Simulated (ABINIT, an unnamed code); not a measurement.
# AlCl3 (C2/m): one GW calculation in two programs, part 2 of 3

Wanted: a cross-check of GW on AlCl3 (C2/m) between programs and kinds of potentials.

ABINIT 10.8.3 and the unnamed code; PBEsol and many-body steps on it, plane waves. Known limits of the many-body steps: not at the basis limit; coarse k mesh.

So far. Step 3 (Screening, 2×2×2 mesh, 239 bands, screening to 141.5 eV): Local fields lower ε∞ by 21 %. On a Γ-centred mesh this coarse the value itself is usually too large, while a short band sum pulls it down. Step 4 (ABINIT, norm-conserving, Godby-Needs plasmon pole): The gap on the mesh goes from 5.15 eV to 7.84 eV, a correction of +2.69 eV.

### 6. ABINIT, norm-conserving, contour deformation

This step: G0W0 on PBEsol, plane waves, norm-conserving pseudopotentials.

run.abi

```
acell 3*1.0 Angstrom
rprim 
  2.957000000000 -5.117000000000 0.000000000000
  2.957000000000 5.117000000000 0.000000000000
  -1.925331082300 0.000000000000 5.838750227900
ntypat 2
znucl 13 17
natom 8
typat 1 1 2 2 2 2 2 2
xred 
  0.833800000000 0.166200000000 0.000000000000
  0.166200000000 0.833800000000 0.000000000000
  0.069510000000 0.426890000000 0.775200000000
  0.573110000000 0.930490000000 0.224800000000
  0.930490000000 0.573110000000 0.224800000000
  0.426890000000 0.069510000000 0.775200000000
  0.214700000000 0.214700000000 0.226300000000
  0.785300000000 0.785300000000 0.773700000000
pp_dirpath "pseudos"
pseudos "Al.upf, Cl.upf"
ecut 25
ngkpt 2 2 2
nshiftk 1
shiftk 0 0 0
kptopt 1
chksymbreak 0
istwfk *1
occopt 1
irdwfk 1
optdriver 4
nband 239
gwcalctyp 2
ecutsigx 25
symsigma 1
nkptgw 3
kptgw 
  0.5000000000 0.5000000000 0.0000000000
  0.5000000000 0.0000000000 0.5000000000
  0.0000000000 0.0000000000 0.0000000000
bdgw 
  23 26
  23 26
  23 26
ecuteps 5.2
irdscr 1
gwmem 01
indata_prefix "in"
outdata_prefix "out"
tmpdata_prefix "tmp"
```

Started as:

```sh
$ OMP_NUM_THREADS=1 mpirun -n 4 abinit run.abi > log
```

Numbers of over 12 decimals in the logs are rounded to 6 here.

The program printed:

```text
.Version 10.8.3 of ABINIT. v10.8.2 released Aug 2026.

 Symmetries : space group C2/m (# 12); Bravais mC (1-face-center monocl.)
[... echo of the input left out ...]
== DATASET  1 ==================================================================
-   mpi_nproc: 4, omp_nthreads: 1 (-1 if OMP is not activated)

--- !DatasetInfo
iteration_state: {dtset: 1, }
dimensions: {natom: 8, nkpt: 6, mband: 239, nsppol: 1, nspinor: 1, nspden: 1, mpw: 7136, }
cutoff_energies: {ecut:  25.0, pawecutdg:  -1.0, }
electrons: {nelect:   4.80000000E+01, charge:   0.00000000E+00, occopt:   1.00000000E+00, tsmear:   1.00000000E-02, }

 SIGMA: Calculation of the GW corrections

 Based on a program developped by R.W. Godby, V. Olevano, G. Onida, and L. Reining.
 Incorporated in ABINIT by V. Olevano, G.-M. Rignanese, and M. Torrent.
.Using double precision arithmetic ; gwpc =  8

[... cell and pseudopotentials left out ...]
--------------------------------------------------------------------------------

 ==== K-mesh for the wavefunctions ====
 Number of points in the irreducible wedge :     6
[... list of points left out ...]
 Together with  4 symmetry operations and time-reversal symmetry
 yields     8 points in the full Brillouin Zone.

 ==== Q-mesh for screening function ====
 Number of points in the irreducible wedge :     6
[... list of points left out ...]
 Together with  4 symmetry operations and time-reversal symmetry
 yields     8 points in the full Brillouin Zone.

 vcoul_init : cutoff-mode = AUXILIARY_FUNCTION
 q-points for optical limit:   1
     1)      0.000010    0.000020    0.000030
 setmesh: FFT mesh size selected  =    45x   45x   50
          total number of points  =       101250

 Number of electrons calculated from density =   48.0000; Expected =   48.0000
[...]
number of plane-waves for wavefunctions          7133
 number of bands                                   239
 number of q-points in IBZ                           6
 number of frequencies                              24
 number of real frequencies                         16
 number of imag frequencies                          8

 matrix elements of self-energy operator (all in [eV])

 Perturbative Calculation

--- !SelfEnergy_ee
iteration_state: {dtset: 1, }
kpoint     : [   0.500,    0.500,    0.000, ]
spin       : 1
KS_gap     :    5.229
QP_gap     :    7.918
Delta_QP_KS:    2.688
data: !SigmaeeData |
     Band     E0 <VxcDFT>   SigX SigC(E0)      Z dSigC/dE  Sig(E)    E-E0       E
       23   0.539 -14.505 -18.603   2.362   0.799  -0.252 -15.893  -1.388  -0.849
       23   0.000   0.000   0.000   0.000   0.000   0.000   0.000   0.000   0.000
       24   0.897 -14.768 -18.800   2.337   0.799  -0.251 -16.123  -1.355  -0.458
[...]
--- !SelfEnergy_ee
iteration_state: {dtset: 1, }
kpoint     : [   0.500,    0.000,    0.500, ]
spin       : 1
KS_gap     :    5.340
QP_gap     :    8.041
Delta_QP_KS:    2.702
data: !SigmaeeData |
     Band     E0 <VxcDFT>   SigX SigC(E0)      Z dSigC/dE  Sig(E)    E-E0       E
[...]
--- !SelfEnergy_ee
iteration_state: {dtset: 1, }
kpoint     : [   0.000,    0.000,    0.000, ]
spin       : 1
KS_gap     :    5.552
QP_gap     :    8.103
Delta_QP_KS:    2.551
data: !SigmaeeData |
     Band     E0 <VxcDFT>   SigX SigC(E0)      Z dSigC/dE  Sig(E)    E-E0       E
[...]
26   6.389 -11.203  -6.350  -3.138   0.831  -0.203  -9.778   1.425   7.814
       26   0.000   0.000   0.000  -0.000   0.000   0.000  -0.000  -0.000  -0.000

== END DATASET(S) ==============================================================
================================================================================

 -outvars: echo values of variables after computation  --------
           etotal      0.0000000000E+00
            nband         239
             nkpt           6
          spgroup          12
 [... the other variables as echoed above ...]

 Calculation completed.
```

This step gave:

- G0W0 gap on the points computed: 7.838 eV
- starting gap on the mesh: 5.152 eV
- k of the valence top: 0.5, 0.5, 0
- k of the conduction bottom: 0.5, 0, 0.5
- Z at the valence top: 0.799
- Z at the conduction bottom: 0.835
- least direct G0W0 gap on the computed points: 7.917 eV

Against G0W0 in ABINIT (2×2×2 mesh, 239 bands, screening to 141.5 eV, Godby-Needs plasmon pole), the gap moves by −0.004 eV.

### 7. The unnamed code, norm-conserving, Godby-Needs plasmon pole

This step: unnamed code; G0W0 on PBEsol, plane waves, norm-conserving pseudopotentials.

Now the one-shot GW correction: screening in the RPA, then the self-energy of the levels asked for.

input.yaml

```yaml
crystal:
  lattice:
    - [2.957, -5.117, 0.0]
    - [2.957, 5.117, 0.0]
    - [-1.9253310823, 0.0, 5.8387502279]
  atoms:
    - { symbol: Al, position: [0.8338, 0.1662, 0.0] }
    - { symbol: Al, position: [0.1662, 0.8338, 0.0] }
    - { symbol: Cl, position: [0.06951, 0.42689, 0.7752] }
    - { symbol: Cl, position: [0.57311, 0.93049, 0.2248] }
    - { symbol: Cl, position: [0.93049, 0.57311, 0.2248] }
    - { symbol: Cl, position: [0.42689, 0.06951, 0.7752] }
    - { symbol: Cl, position: [0.2147, 0.2147, 0.2263] }
    - { symbol: Cl, position: [0.7853, 0.7853, 0.7737] }
kpoints:
  mp_grid: { grid: [2, 2, 2] }
hamiltonian:
  xc: pbesol
  pseudopotentials: { kind: nc, accuracy: standard }
scf:
  occupations: { method: fixed }
gw:
  n_empty_bands: 215
  ecut_chi: 141.5
  qp_bands: [v2, c2]
  qp_kpoints: [[0.5, 0.5, 0.0], [0.5, 0.0, 0.5], [0.0, 0.0, 0.0]]
  screening: { model: godby_needs }
  pair_densities: pseudo
  plasmon_pole_fit_frequency: 19.3539
basis:
  ecutwfc: 680.28
```

Started as:

```sh
$ dft run input.yaml --threads 4 --pin off --max-ram 14745MiB --backend cpu --events-out ev --progress --plain --runs-dir out
```

The program printed:

```text
Warning: basis.ecutwfc = 680.28 eV is below the records' recommended 789.130201 eV, and the density's cutoff is lower with it unless basis.ecutrho_ratio is high enough to keep the records' density cutoff: compare with a run at a higher cutoff
Engine: dft, aarch64-unknown-linux-gnu
Pseudopotentials: kind: nc
Pseudopotential: Al, nc, valence charge 3, recommended cutoff 544.227725 eV (normal), Al.nc.paw (PseudoDojo's, or run here from an input of PseudoDojo's; its table is named by hamiltonian.pseudopotentials.accuracy)
Pseudopotential: Cl, nc, valence charge 7, recommended cutoff 789.130201 eV (normal), Cl.nc.paw (PseudoDojo's, or run here from an input of PseudoDojo's; its table is named by hamiltonian.pseudopotentials.accuracy)
Functional definition: PBEsol
  exchange = pbesol_x
  correlation = pbesol_c
Crystal: 8 atoms, lattice volume = 176.692 Å³
Basis set: ecut = 680.28 eV, 7133 PW (Γ)
Bands: 32, of which v1, the nominal top of the filled ones, is band 24 counted from 1 (23 counted from 0)
Symmetry: 4 space group operations
Space group: C2/m (ITA 12), of the structure as read, at distance tolerance 5.6e-5 Å
k-points: 6 of 8
Non-local potential: Al, projectors of the file, l = 0: 2, l = 1: 2, l = 2: 2
Non-local potential: Cl, projectors of the file, l = 0: 2, l = 1: 2, l = 2: 2
Initial density: superposition of atomic densities (chi_scale 0.1, normalization cell, long waves kept (reshape's long-wave potential 0.08 eV rms))
Initial wavefunctions: pseudopotential atomic-orbital guess
Functional: x = pbesol(κ = 0.804, μ = 0.123457), c = pbesol(β = 0.046)
SCF iter   1: F=—  HF=-2810.089852 eV  |F-HF|=—  |Δ(HF+E_count)|=         —  Δρ=3.09e-2  dr2=2.41e0  ethr=3.10e-3  ⟨swp⟩=6.7  Hψ=897  notcnv=0  defer=33
preconditioner: auto → Resta (q_TF=auto, 2.196 Å⁻¹)  ε∞=3.3  [insulator: Δε(μ)=5.394 eV  Ē_g=12.887 eV  n_scr=32 (ndim 8)  ℏωp=19.4 eV  f_vac=0.017  ε∞_Penn≈3.3]
SCF iter   2: F=—  HF=-2809.445531 eV  |F-HF|=—  |Δ(HF+E_count)|=   6.44e-1  Δρ=1.42e-2  dr2=3.61e-1  ethr=3.10e-3  ⟨swp⟩=3.7  Hψ=367  notcnv=0  defer=36
SCF iter   3: F=—  HF=-2809.361060 eV  |F-HF|=—  |Δ(HF+E_count)|=   8.45e-2  Δρ=3.57e-3  dr2=1.70e-2  ethr=7.52e-4  ⟨swp⟩=2.2  Hψ=281  notcnv=0  defer=36
SCF iter   4: F=—  HF=-2809.363133 eV  |F-HF|=—  |Δ(HF+E_count)|=   2.07e-3  Δρ=5.05e-4  dr2=4.70e-4  ethr=3.55e-5  ⟨swp⟩=3.0  Hψ=306  notcnv=0  defer=36
SCF iter   5: F=—  HF=-2809.363696 eV  |F-HF|=—  |Δ(HF+E_count)|=   5.63e-4  Δρ=1.21e-4  dr2=4.35e-5  ethr=9.79e-7  ⟨swp⟩=2.2  Hψ=319  notcnv=0  defer=36
SCF iter   6: F=—  HF=-2809.363768 eV  |F-HF|=—  |Δ(HF+E_count)|=   7.12e-5  Δρ=5.12e-5  dr2=4.11e-6  ethr=9.07e-8  ⟨swp⟩=2.0  Hψ=311  notcnv=0  defer=36
SCF iter   7: F=—  HF=-2809.363770 eV  |F-HF|=—  |Δ(HF+E_count)|=   1.94e-6  Δρ=9.16e-6  dr2=1.52e-7  ethr=8.56e-9  ⟨swp⟩=2.0  Hψ=314  notcnv=0  defer=36
SCF iter   8: F=-2809.363770 eV  HF=-2809.363770 eV  |F-HF|=1.20e-8  |Δ(HF+E_count)|=   4.01e-7  Δρ=2.93e-6  dr2=1.88e-8  ethr=2.08e-10  ⟨swp⟩=17.3  Hψ=1380  notcnv=0
SCF 1 converged in 8 iterations: F = -2809.363770 eV  dr2 = 1.88e-8
NSCF: frozen V_eff on 6 k-points
G₀W₀ screening: q 1/6
[... further progress lines ...]
NSCF: frozen V_eff on 1 k-points
NSCF: frozen V_eff on 1 k-points
[...]
SCF converged after 8 iterations
Free energy (F): -2809.363770 eV
Harris-Foulkes:  -2809.363770 eV  (|F-HF|=1.20e-8)
Internal energy: -2809.363770 eV  (E = F + TS)
E sigma→0 (E₀):  -2809.363770 eV
Fermi energy:    2.158728 eV
--- Per-component energies (eV) ---
  E_band       = -134.940209
  E_kinetic    = 964.505912
  E_local      = -1777.779554  (includes V_loc(G=0)·N_el)
  E_nonlocal   = 386.059883
  E_hartree    = 498.956163
  E_xc         = -787.767040
  E_vxc        = -705.638668  (∫ρ·V_xc dr)
  E_ewald      = -2093.339134
  E_smearing   = -0.000000  (= −TS)
  E_closure    = -0.000000  (closes the sum)
  Σ components = -2809.363770   (vs F -2809.363770, Δ=0.00e0)
--- Band table (eV; the first three rows and the last of 6) ---
  k-point 0: bands = [... 20 lower, 1.8213, 1.9309, 1.9379, 1.9714, 7.5224, 7.6486, 9.1390, 10.0882, ... 4 higher]
  k-point 1: bands = [... 20 lower, 1.7962, 1.8471, 1.8777, 1.8794, 7.6689, 8.3128, 9.2224, 10.0326, ... 4 higher]
  k-point 2: bands = [... 20 lower, 1.4115, 1.4496, 1.7835, 2.0077, 7.7747, 8.2474, 10.0077, 10.0398, ... 4 higher]
  k-point 5: bands = [... 20 lower, 1.4693, 1.5284, 1.6875, 1.8547, 7.6987, 8.1924, 9.7957, 10.0108, ... 4 higher]
--- G₀W₀: ω_p = 19.3539 eV, 8 q-points, 215 empty bands' worth ---
  eigenvalues of the whole cell's RPA ε∞ on this k-mesh (on a slab, of 1 + 4πα/V) = 2.7373, 3.1729, 3.1835; static W/v taken at q = 0 is 0.328648
  GN-PPA: 944634/3665569 pairs with Re ω̃² < 0 across q-mesh
    ik  band        ε_KS         Σx   Σc(E_QP)       V_xc       Z   E_QP_lin       E_QP  E_QP is
     0    23      1.9379   -19.2392     2.8978   -14.7647  0.7995     0.3448     0.3613  root
     0    24      1.9714   -19.2397     2.9531   -14.6994  0.7980     0.3676     0.3842  root
     0    25      7.5224    -5.9095    -3.7315   -10.6619  0.8316     8.5491     8.5433  root
     0    26      7.6486    -6.3503    -3.6092   -11.2032  0.8261     8.9007     8.8923  root
     3    23      1.8012   -19.0794     3.0837   -14.3418  0.7975     0.1268     0.1474  root
     3    24      1.9705   -19.2186     2.9992   -14.6049  0.7981     0.3391     0.3560  root
     3    25      7.3080    -6.0733    -3.4969   -10.7197  0.8303     8.4643     8.4574  root
     3    26      8.1969    -6.7188    -3.7858   -11.7769  0.8216     9.4786     9.4692  root
     4    23      1.8008   -19.1541     3.0216   -14.5036  0.7976     0.1523     0.1719  root
     4    24      2.1587   -19.3511     2.9885   -14.7667  0.7975     0.5468     0.5629  root
     4    25      7.3860    -6.1330    -3.5029   -10.7876  0.8299     8.5446     8.5376  root
     4    26      8.2546    -6.7746    -3.7917   -11.8412  0.8213     9.5386     9.5295  root
```

It took 41 s on 4 threads; peak memory 1.4 GiB; 2.7 min of CPU time.

In the SCF lines HF is the Harris–Foulkes energy and dr2 the Hartree energy of the density residual, in eV; the loop may stop once dr2 is under the threshold and the program's other checks hold. Hψ counts applications of the Hamiltonian.

This step gave:

| Item | Value |
| --- | --- |
| G0W0 gap on the points computed | 7.895 eV |
| starting gap on the mesh | 5.149 eV |
| Z at the valence top | 0.7975 |
| Z at the conduction bottom | 0.8303 |
| k of the valence top | -0.5, -0.5, 0 |
| k of the conduction bottom | 0, -0.5, -0.5 |
| gap by the linearised equation | 7.918 eV |

Against G0W0 in ABINIT (2×2×2 mesh, 239 bands, screening to 141.5 eV, Godby-Needs plasmon pole), the gap moves by +0.053 eV.

[end of part 2 of 3]

[Paths, hosts, dates, memory and timing lines, banners, echoed tables and standing remarks are left out of the program output.]

[Logs are printed without paths, hosts, clocks, repeated set-up lines and the standing remarks that a program may print on its own settings, such as how far it seeks lower states.]

[Runs of the session that timed out or met a known fault of the program may be left out.]

[Hosts, paths, dates, database ids (printed as entryN), source tags and the programs' standing remarks are cut or masked in the printed files.]

[G0W0 gaps are taken among the corrected bands and points alone; a level outside them can change the order at an edge.]

[Where the unnamed code stands beside ABINIT at settings called matched, ABINIT's density can come from a denser mesh and the files from another edition; pairs whose starting gaps differed by over 0.03 eV were left out, so agreement reads better than it is.]
